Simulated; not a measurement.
## From HSE06 to G0W0: MgIn2O4 (Fd-3m)

It takes space group Fd-3m (No. 227, cubic). The conventional cell has a = 9.060 Å, b = 9.060 Å, c = 9.060 Å, α = 90.00°, β = 90.00°, γ = 90.00°. Mg has 4 O at 2.05 Å nearest. In has 6 O at 2.21 Å nearest. Nearest to O lie 1 Mg at 2.05 Å and 3 In at 2.21 Å. Farther neighbours and most contacts between anions are not listed.

| Quantity | Value |
| --- | --- |
| method | G0W0 on HSE06, plane waves, PAW (and 1 further level or step) |
| program | unnamed code |
| settings of one run | cutoff 420 eV, 4×4×4 k-mesh, default PAW, empty bands 1019, screening cutoff 180 eV, screening contour deformation, QP bands (v4, c4) |
| cost | 2 runs, 3.9 min in all on 1 × NVIDIA H100 80GB HBM3 (shared by 6 runs) with 3 threads of AMD EPYC 7R13 (Zen 3), shared host (the runs of this entry) |
| notes | In doubt: masses and optical values from hybrid runs of this build are listed as unsure (in some of the runs), which bears on the screening that GW takes from such a start. The cell and positions are those that the Materials Project relaxed with its own functionals (PBE, PBE+U or r2SCAN), kept fixed. Limits: no spin-orbit coupling. The differences hold parts that these runs do not separate: finite bands, cutoffs and mesh, points of the zone that were not corrected, the start of G0W0, spin-orbit coupling missing from it, static nuclei, no electron-hole attraction, a cell that is not a measured one, and what each experiment reads as the gap. How much each gives is not known from the steps shown. |
| HSE06 gap over mesh and listed points | 3.302 eV, direct, at k = Γ |
| G0W0@HSE06 gap over all 8 irreducible mesh points | 4.003 eV, direct, at k = Γ |
| GW settings | 4×4×4 mesh, 1019 empty bands, screening to 180 eV |
| known limits | finite bands, screening cutoff and k mesh; no spin-orbit coupling in G0W0; d shells not analysed |

Over all 8 irreducible mesh points the G0W0 gap is 4.003 eV, direct, at k = Γ. The HSE06 gap of this run on the mesh is 3.302 eV. The two states that bound the G0W0 gap lie that far apart at the start, so the correction of the gap is 4.003 − 3.302 = +0.701 eV. The valence state moves by 5.720 − 5.992 = −0.272 eV and the conduction state by 9.723 − 9.294 = +0.429 eV, on the run's own scale; how far single levels stand from their limit in bands is not shown.

[Runs of the session that timed out or met a known fault of the program may be left out.]

[Cells called generated may have been cut or substituted from an entry of the Crystallography Open Database or the Materials Project.]

[Hosts, paths, dates, database ids (printed as entryN), source tags and the programs' standing remarks are cut or masked in the printed files.]
